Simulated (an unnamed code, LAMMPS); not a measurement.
# Molecular dynamics of glassy 63SiO2-9CaO-11ZnO-11SrO-6Sc2O3 (mol %) (98 atoms)

Wanted: a short trajectory of glassy 63SiO2-9CaO-11ZnO-11SrO-6Sc2O3 (mol %) (98 atoms) with its pair distributions.

Program: the unnamed code. Level of theory: Kohn-Sham DFT, PBE, PAW (set soft_2), plane waves. Results are calculated unless marked as measured.

## Step 1: The starting structure

The cell holds 98 atoms: 22 Si, 3 Ca, 4 Zn, 4 Sr, 4 Sc and 61 O. Cell: a = 11.062 Å, b = 11.062 Å, c = 11.062 Å, α = 90.0°, β = 90.0°, γ = 90.0°. 98 atoms (22 Si, 3 Ca, 4 Zn, 4 Sr, 4 Sc, 61 O) placed at random at 2.93 g/cm³, melted at 4000 K for 10 ps at fixed volume with the Morse and Coulomb pair potential with partial charges (Pedone, Malavasi, Menziani, Cormack and Segre, J. Phys. Chem. B 110, 11780 (2006)). Quenched from 4000 K to 300 K at 25 K/ps and fixed volume, held 10 ps at zero pressure, then minimised at fixed cell.

What the set-up can't give: The quench rate of 25 K/ps is many orders above laboratory rates, so the cell is likely richer in defects and strain than a real sample. The network of bonds at the start is that of the classical potential that made the cell. The Brillouin zone is sampled at Γ only, in a cell whose shortest periodic width is 11 Å.

## Step 2: How the cell was made

A classical potential supplies the starting structure, since it reaches far longer times than DFT.

This step: classical MD, Morse and Coulomb pair potential with partial charges (Pedone, Malavasi, Menziani, Cormack and Segre, J. Phys. Chem. B 110, 11780 (2006)) (LAMMPS 22 Jul 2025 - Update 4).

Contents of in.lmp:

```
# melt-quench of Si22Ca3Zn4Sr4Sc4O61
units metal
atom_style charge
boundary p p p
region box block 0 11.2365 0 11.2365 0 11.2365
create_box 6 box
mass 1 28.0850   # Si
mass 2 40.0780   # Ca
mass 3 65.3800   # Zn
mass 4 87.6200   # Sr
mass 5 44.9559   # Sc
mass 6 15.9990   # O
create_atoms 1 random 22 667369 NULL overlap 1.5 maxtry 2000
create_atoms 2 random 3 667376 NULL overlap 1.5 maxtry 2000
create_atoms 3 random 4 667383 NULL overlap 1.5 maxtry 2000
create_atoms 4 random 4 667390 NULL overlap 1.5 maxtry 2000
create_atoms 5 random 4 667397 NULL overlap 1.5 maxtry 2000
create_atoms 6 random 61 667404 NULL overlap 1.5 maxtry 2000
pair_style hybrid/overlay pedone 5.5 coul/long 8.0
pair_coeff * * coul/long
pair_coeff 1 6 pedone 0.340554 2.006700 2.100000 1   # Si-O
pair_coeff 2 6 pedone 0.030211 2.241334 2.923245 5   # Ca-O
pair_coeff 3 6 pedone 0.001221 3.150679 2.851850 1   # Zn-O
pair_coeff 4 6 pedone 0.019623 1.886000 3.328330 3   # Sr-O
pair_coeff 5 6 pedone 0.000333 3.144445 3.200000 2.6   # Sc-O
pair_coeff 6 6 pedone 0.042395 1.379316 3.618701 22   # O-O
set type 1 charge 2.4
set type 2 charge 1.2
set type 3 charge 1.2
set type 4 charge 1.2
set type 5 charge 1.8
set type 6 charge -1.2
kspace_style pppm 1.0e-4
neigh_modify delay 0 every 1 check yes
# [... 22 lines left out ...]
thermo 1666
fix md all npt temp 300 300 0.2 iso 0 0 2
run 5000 post no
unfix md
thermo 100
min_style cg
minimize 0 1e-3 2000 20000
write_dump all custom glass.dump id type xs ys zs modify sort id
```

Launch:

```console
> lmp -in in.lmp -log none -nocite
```

Numbers of over 12 decimals in the logs are rounded to 6 here.

What it wrote:

```text
LAMMPS (22 Jul 2025 - Update 4)
Created orthogonal box = (0 0 0) to (11.2365 11.2365 11.2365)
Created 22 atoms
Created 3 atoms
Created 4 atoms
Created 4 atoms
Created 4 atoms
Created 61 atoms
PPPM initialization ...
  G vector (1/distance) = 0.37963604
  grid = 12 12 12
  estimated relative force accuracy = 6.4386494e-05
   Step          Time           Temp          PotEng         Press         Density
         0   0              0             -3.9244967      617788.99      2.933012
        78   0.156          0             -14.582757     -19834.491      2.933012
Minimization stats:
[... 38 lines left out ...]
     84966   169.932        279.94503     -14.731756      2387.5448      3.0721635
     85000   170            299.37029     -14.731822     -4011.9853      3.0742204
   Step          Time           Temp          PotEng         Press         Density
     85000   170            299.37029     -14.731821     -4010.7713      3.0742204
     85015   170.03         299.37029     -14.767818     -1700.8857      3.0742204
Minimization stats:
  Stopping criterion = linesearch alpha is zero
  Energy initial, next-to-last, final =
      -14.731820961411  -14.7678183459249  -14.7678183459249
  Force two-norm initial, final = 12.507299 0.51833971
  Iterations, force evaluations = 15 63
```

Hardware: 1 thread of Arm Neoverse V2, shared host.

## Step 3: Single point at the start

A single point comes first, to see the forces before anything moves.

Contents of input.yaml:

```yaml
crystal:
  lattice:
    - [11.06175, 0.0, 0.0]
    - [0.0, 11.06175, 0.0]
    - [0.0, 0.0, 11.06175]
  atoms:
    - { symbol: Si, position: [0.85319, 0.26179, 0.97876] }
    - { symbol: Si, position: [0.66638, 0.16523, 0.60579] }
    - { symbol: Si, position: [0.37882, 0.52328, 0.38184] }
    - { symbol: Si, position: [0.81124, 0.95995, 0.73925] }
    - { symbol: Si, position: [0.33177, 0.88574, 0.729] }
    - { symbol: Si, position: [0.75441, 0.5157, 0.68064] }
    - { symbol: Si, position: [0.98199, 0.63594, 0.56106] }
    - { symbol: Si, position: [0.08208, 0.97084, 0.81266] }
    - { symbol: Si, position: [0.44168, 0.0008, 0.956] }
    - { symbol: Si, position: [0.64822, 0.58911, 0.93567] }
    - { symbol: Si, position: [0.22755, 0.40193, 0.09723] }
    - { symbol: Si, position: [0.11974, 0.1504, 0.61341] }
    - { symbol: Si, position: [0.35624, 0.31398, 0.58141] }
    - { symbol: Si, position: [0.03074, 0.6942, 0.01302] }
    - { symbol: Si, position: [0.79308, 0.83465, 0.98033] }
    - { symbol: Si, position: [0.19244, 0.20363, 0.2732] }
    - { symbol: Si, position: [0.47725, 0.76982, 0.38938] }
    - { symbol: Si, position: [0.68821, 0.9095, 0.5126] }
    - { symbol: Si, position: [0.95979, 0.326, 0.7334] }
    - { symbol: Si, position: [0.58744, 0.22732, 0.86942] }
    - { symbol: Si, position: [0.11994, 0.56041, 0.78403] }
    - { symbol: Si, position: [0.9469, 0.47034, 0.14382] }
    - { symbol: Ca, position: [0.90178, 0.33115, 0.44114] }
    - { symbol: Ca, position: [0.09278, 0.69723, 0.28519] }
    - { symbol: Ca, position: [0.44468, 0.58659, 0.6673] }
    - { symbol: Zn, position: [0.16969, 0.15518, 0.97602] }
    - { symbol: Zn, position: [0.15384, 0.43386, 0.40808] }
    - { symbol: Zn, position: [0.57362, 0.30256, 0.38165] }
    - { symbol: Zn, position: [0.54268, 0.37606, 0.11233] }
    - { symbol: Sr, position: [0.68709, 0.58782, 0.27156] }
    - { symbol: Sr, position: [0.27122, 0.93664, 0.18915] }
    - { symbol: Sr, position: [0.66209, 0.04967, 0.17255] }
    - { symbol: Sr, position: [0.39935, 0.71123, 0.04096] }
    - { symbol: Sc, position: [0.39632, 0.05465, 0.47689] }
    - { symbol: Sc, position: [0.374, 0.44009, 0.87998] }
    - { symbol: Sc, position: [0.98186, 0.92748, 0.43317] }
    - { symbol: Sc, position: [0.97943, 0.01236, 0.12094] }
    - { symbol: O, position: [0.59478, 0.24851, 0.21792] }
    - { symbol: O, position: [0.02618, 0.51995, 0.4847] }
    - { symbol: O, position: [0.81659, 0.90418, 0.1031] }
    - { symbol: O, position: [0.25932, 0.55745, 0.79587] }
    - { symbol: O, position: [0.25339, 0.55834, 0.31877] }
    - { symbol: O, position: [0.60713, 0.8104, 0.44843] }
    - { symbol: O, position: [0.45286, 0.23553, 0.50579] }
    - { symbol: O, position: [0.70863, 0.24522, 0.49709] }
    - { symbol: O, position: [0.60379, 0.03466, 0.53811] }
    - { symbol: O, position: [0.7338, 0.55073, 0.82303] }
    - { symbol: O, position: [0.28374, 0.11671, 0.33972] }
    - { symbol: O, position: [0.26798, 0.31217, 0.20551] }
    - { symbol: O, position: [0.87444, 0.15751, 0.07313] }
    - { symbol: O, position: [0.3468, 0.00344, 0.64582] }
    - { symbol: O, position: [0.39736, 0.88811, 0.39031] }
    - { symbol: O, position: [0.14604, 0.74933, 0.07726] }
    - { symbol: O, position: [0.77679, 0.08976, 0.67923] }
    - { symbol: O, position: [0.12268, 0.13545, 0.16413] }
    - { symbol: O, position: [0.38959, 0.36938, 0.70568] }
    - { symbol: O, position: [0.53983, 0.09594, 0.91059] }
    - { symbol: O, position: [0.41296, 0.90124, 0.85321] }
    - { symbol: O, position: [0.64562, 0.5138, 0.0579] }
    - { symbol: O, position: [0.09993, 0.2739, 0.35883] }
    - { symbol: O, position: [0.21572, 0.32691, 0.97256] }
    - { symbol: O, position: [0.9549, 0.9439, 0.74439] }
    - { symbol: O, position: [0.19067, 0.88157, 0.78256] }
    - { symbol: O, position: [0.76606, 0.92992, 0.87244] }
    - { symbol: O, position: [0.87906, 0.45279, 0.26646] }
    - { symbol: O, position: [0.88873, 0.38964, 0.04055] }
    - { symbol: O, position: [0.50319, 0.32249, 0.93749] }
    - { symbol: O, position: [0.93744, 0.25581, 0.85742] }
    - { symbol: O, position: [0.06739, 0.645, 0.67782] }
    - { symbol: O, position: [0.04359, 0.91103, 0.26299] }
    - { symbol: O, position: [0.95371, 0.61854, 0.11986] }
    - { symbol: O, position: [0.60096, 0.22053, 0.72255] }
    - { symbol: O, position: [0.0591, 0.42953, 0.75287] }
    - { symbol: O, position: [0.79967, 0.95118, 0.43204] }
    - { symbol: O, position: [0.06012, 0.00124, 0.9518] }
    - { symbol: O, position: [0.48978, 0.4569, 0.32409] }
    - { symbol: O, position: [0.71937, 0.252, 0.92617] }
    - { symbol: O, position: [0.09264, 0.44327, 0.14007] }
    [... 14 atom lines left out ...]
    - { symbol: O, position: [0.83747, 0.39228, 0.68887] }
    - { symbol: O, position: [0.317, 0.06347, 0.98678] }
    - { symbol: O, position: [0.00449, 0.24487, 0.62145] }
    - { symbol: O, position: [0.84744, 0.60705, 0.61072] }
    - { symbol: O, position: [0.49899, 0.72508, 0.2537] }
    - { symbol: O, position: [0.69639, 0.72603, 0.97564] }
kpoints:
  mp_grid: { grid: [1, 1, 1] }
hamiltonian:
  xc: pbe
scf:
  occupations: { method: fermi_dirac, width: 0.05 }
output:
  forces: true
```

Launch:

```console
> dft run input.yaml --threads 4 --pin off --max-ram 8192MiB --backend cpu --events-out ev --progress --plain --runs-dir out
```

What it wrote:

```text
Engine: dft, aarch64-unknown-linux-gnu
Pseudopotentials: kind: paw
Pseudopotential: Si, paw, valence charge 4, recommended cutoff 420 eV (normal), Si.paw
Pseudopotential: Ca, paw, valence charge 10, recommended cutoff 420 eV (normal), Ca.paw
Pseudopotential: Zn, paw, valence charge 12, recommended cutoff 420 eV (normal), Zn.paw
Pseudopotential: Sr, paw, valence charge 10, recommended cutoff 420 eV (normal), Sr.paw
Pseudopotential: Sc, paw, valence charge 11, recommended cutoff 420 eV (normal), Sc.paw
Pseudopotential: O, paw, valence charge 6, recommended cutoff 420 eV (normal), O.paw
[... 5 lines on functional and potentials left out ...]
Crystal: 98 atoms, lattice volume = 1353.541 Å³
Basis set: ecut = 420 eV, 26529 PW (Γ), exchange–correlation on 150×150×150 points (8 copies of the dense FFT grid, shifted against one another)
Bands: 406, of which v1, the nominal top of the filled ones, is band 308 counted from 1 (307 counted from 0)
Symmetry: 1 space group operations
Space group: P1 (ITA 1), of the structure as read, at distance tolerance 1.1e-4 Å
k-points: 1
[... 13 lines on functional and potentials left out ...]
Initial density: superposition of atomic densities (neutral atoms: chi_scale 0, normalization atom), corrected by the library's trained network
Initial wavefunctions: pseudopotential atomic-orbital guess
Functional: x = pbe(κ = 0.804, μ = 0.219515), c = pbe(β = 0.066725)
SCF iter   1: F=—  HF=-90159.288380 eV  |F-HF|=—  |Δ(HF+E_count)|=         —  Δρ=2.37e-3  dr2=1.13e-1  ethr=1.77e-3  ⟨swp⟩=7.0  Hψ=2036  notcnv=0  defer=70
preconditioner: auto → Resta (q_TF=auto, 2.393 Å⁻¹)  ε∞=3.8  [insulator: Δε(μ)=2.775 eV  Ē_g=14.336 eV  σ=0.050 eV  W_gap=1.00  n_scr=304 (ndim 8)  ℏωp=24.1 eV  f_vac=0.125  D(μ)=0.00/eV (n_scr^D=0)  ε∞_Penn≈3.8]
SCF iter   2: F=—  HF=-90159.293550 eV  |F-HF|=—  |Δ(HF+E_count)|=   5.17e-3  Δρ=1.21e-3  dr2=2.77e-2  ethr=1.83e-5  ⟨swp⟩=2.0  Hψ=683  notcnv=0  defer=74
SCF iter   3: F=—  HF=-90159.295253 eV  |F-HF|=—  |Δ(HF+E_count)|=   1.70e-3  Δρ=6.12e-4  dr2=8.88e-3  ethr=4.50e-6  ⟨swp⟩=2.0  Hψ=537  notcnv=0  defer=25
automatic band count: iteration 3 solves 357 bands in place of 406: the levels show a gap, and the empty bands left out lie too high to hold charge; the band table lists the bands solved (type scf.n_extra_bands for more)
SCF iter   4: F=—  HF=-90159.295001 eV  |F-HF|=—  |Δ(HF+E_count)|=   2.52e-4  Δρ=2.54e-4  dr2=1.15e-3  ethr=1.44e-6  ⟨swp⟩=2.0  Hψ=539  notcnv=0  defer=25
SCF iter   5: F=—  HF=-90159.295041 eV  |F-HF|=—  |Δ(HF+E_count)|=   4.01e-5  Δρ=1.48e-4  dr2=3.31e-4  ethr=1.87e-7  ⟨swp⟩=2.0  Hψ=539  notcnv=0  defer=25
SCF iter   6: F=—  HF=-90159.295072 eV  |F-HF|=—  |Δ(HF+E_count)|=   3.12e-5  Δρ=4.99e-5  dr2=4.26e-5  ethr=5.38e-8  ⟨swp⟩=2.0  Hψ=539  notcnv=0  defer=25
SCF iter   7: F=—  HF=-90159.292988 eV  |F-HF|=—  |Δ(HF+E_count)|=   2.08e-3  Δρ=2.44e-5  dr2=9.06e-6  ethr=6.91e-9  ⟨swp⟩=2.0  Hψ=663  notcnv=0  defer=39
SCF iter   8: F=—  HF=-90159.292993 eV  |F-HF|=—  |Δ(HF+E_count)|=   5.48e-6  Δρ=1.18e-5  dr2=2.27e-6  ethr=1.47e-9  ⟨swp⟩=2.0  Hψ=541  notcnv=0  defer=39
SCF iter   9: F=—  HF=-90159.292995 eV  |F-HF|=—  |Δ(HF+E_count)|=   2.02e-6  Δρ=6.20e-6  dr2=5.42e-7  ethr=3.68e-10  ⟨swp⟩=2.0  Hψ=599  notcnv=0  defer=39
SCF iter  10: F=-90159.292996 eV  HF=-90159.292995 eV  |F-HF|=6.08e-8  |Δ(HF+E_count)|=   2.53e-7  Δρ=2.55e-6  dr2=9.75e-8  ethr=1.62e-11  ⟨swp⟩=2.0  Hψ=1263  notcnv=0
SCF 1 converged in 10 iterations: F = -90159.292996 eV  dr2 = 9.75e-8
  greatest PAW one-centre occupation: 0.998 electrons in one spin orbital (limit 2), on the Sc atom at site 34 (counted from 0), in its partial waves of l = 0
SCF converged after 10 iterations
Free energy (F): -90159.292996 eV
Harris-Foulkes:  -90159.292995 eV  (|F-HF|=6.08e-8)
Internal energy: -90159.292996 eV  (E = F + TS)
E sigma→0 (E₀):  -90159.292996 eV
Fermi energy:    6.417428 eV
--- Per-component energies (eV) ---
  E_band       = -3073.195754
  E_kinetic    = 15253.446204
  E_local      = -48406.655915  (includes V_loc(G=0)·N_el)
  E_nonlocal   = 7263.670810
  E_hartree    = 18137.346422
  E_xc         = -7842.686449
  E_vxc        = -8732.824095  (∫ρ·V_xc dr)
  E_paw        = -45477.458661  (= ΣΔE_a)
  E_vpaw       = -4725.666827  (= ΣTr[D̂ρ^β])
  E_aug_tail   = 0.153862  (compensation charges beyond the density's cutoff)
  E_ewald      = -29087.109267
  E_smearing   = -0.000000  (= −TS)
  E_closure    = -0.000000  (closes the sum)
  Σ components = -90159.292996   (vs F -90159.292996, Δ=0.00e0)
--- Forces (eV/Å), atoms counted from 1 ---
  atom   1  Si     0.59652623     0.92087147    -0.84212740
  atom   2  Si     0.45257432    -3.18059965     1.42210018
  atom   3  Si    -0.88462885    -0.13520456     0.24230834
  atom   4  Si    -0.26418512     0.75154811    -1.11668361
  atom   5  Si    -0.59186596     1.49110701     0.66583610
  atom   6  Si     0.94468000     0.20331551     0.84960529
  atom   7  Si    -0.00749477    -1.72162881     1.31315387
  atom   8  Si     0.20248775     0.77108723    -1.50735265
  atom   9  Si    -1.38399751     0.48698019    -0.75807418
  atom  10  Si     0.88602666     0.18754323    -1.56261808
  atom  11  Si    -1.56540395    -1.47504365     0.11822040
  atom  12  Si    -0.18594211    -0.41062974     1.55043012
  atom  13  Si    -0.41791343    -0.12921028    -0.83486604
  atom  14  Si    -0.70377625    -0.48986171    -0.00438732
[...]
atom  97  O      0.65207062    -0.32887742    -1.69494965
  atom  98  O     -1.05175715    -0.16865730     0.51294752
  max |Σ_I F_I| component: 7.71e-5 eV/Å
```

It took 13 s on 4 threads of Arm Neoverse V2, shared host; peak memory 1.9 GiB; 51 s of CPU time.

The column dr2 measures how far the density is from self-consistency, as an energy; F and HF (Harris–Foulkes) agree once it is small.

Numbers from this run:

```
free energy            : -90159.2930 eV
free energy per atom   : -919.9928 eV/atom
SCF cycles             : 10
r.m.s. force component : 1.006 eV/Å
longest force          : 3.656 eV/Å
Fermi energy           : 6.417 eV
```

The r.m.s. force component of 1.0 eV/Å sets the starting point.

Neighbours are counted within 2.08 Å (O-Si), 2.76 Å (O-Sc), 3.12 Å (O-Sr), 2.38 Å (O-Zn), 2.83 Å (O-Ca).

Length of the force by element and coordination:

```
element  coordination  atoms  mean length of the force (eV/Å)  spread  least   most
     Ca           all      3                            0.843   0.285  0.473   1.17
     Ca             5      2                            0.681   0.207  0.473  0.888
     Ca             6      1                             1.17       0   1.17   1.17
      O           all     61                             1.70   0.720  0.188   3.66
      O             2     28                             1.42   0.690  0.457   3.66
      O             3     28                             1.94   0.664  0.188   2.96
      O             4      5                             1.94   0.596  0.785   2.47
     Sc           all      4                             1.45   0.562  0.659   2.24
     Sc             4      1                            0.659       0  0.659  0.659
     Sc             5      2                             1.79   0.445   1.35   2.24
     Sc             6      1                             1.55       0   1.55   1.55
     Si           all     22                             1.71   0.595  0.858   3.51
     Sr           all      4                            0.814   0.352  0.557   1.42
     Sr             4      2                            0.640  0.0245  0.616  0.665
     Sr             6      1                            0.557       0  0.557  0.557
     Sr             7      1                             1.42       0   1.42   1.42
     Zn           all      4                            0.625   0.260  0.307   1.02
     Zn             3      1                            0.661       0  0.661  0.661
     Zn             4      3                            0.613   0.299  0.307   1.02
```

(Continued in part 2 of 3.)

[Logs are printed without paths, hosts, clocks, repeated set-up lines and the standing remarks that a program may print on its own settings, such as how far it seeks lower states.]

[Hosts, paths, dates, database ids (printed as entryN), source tags and the programs' standing remarks are cut or masked in the printed files.]
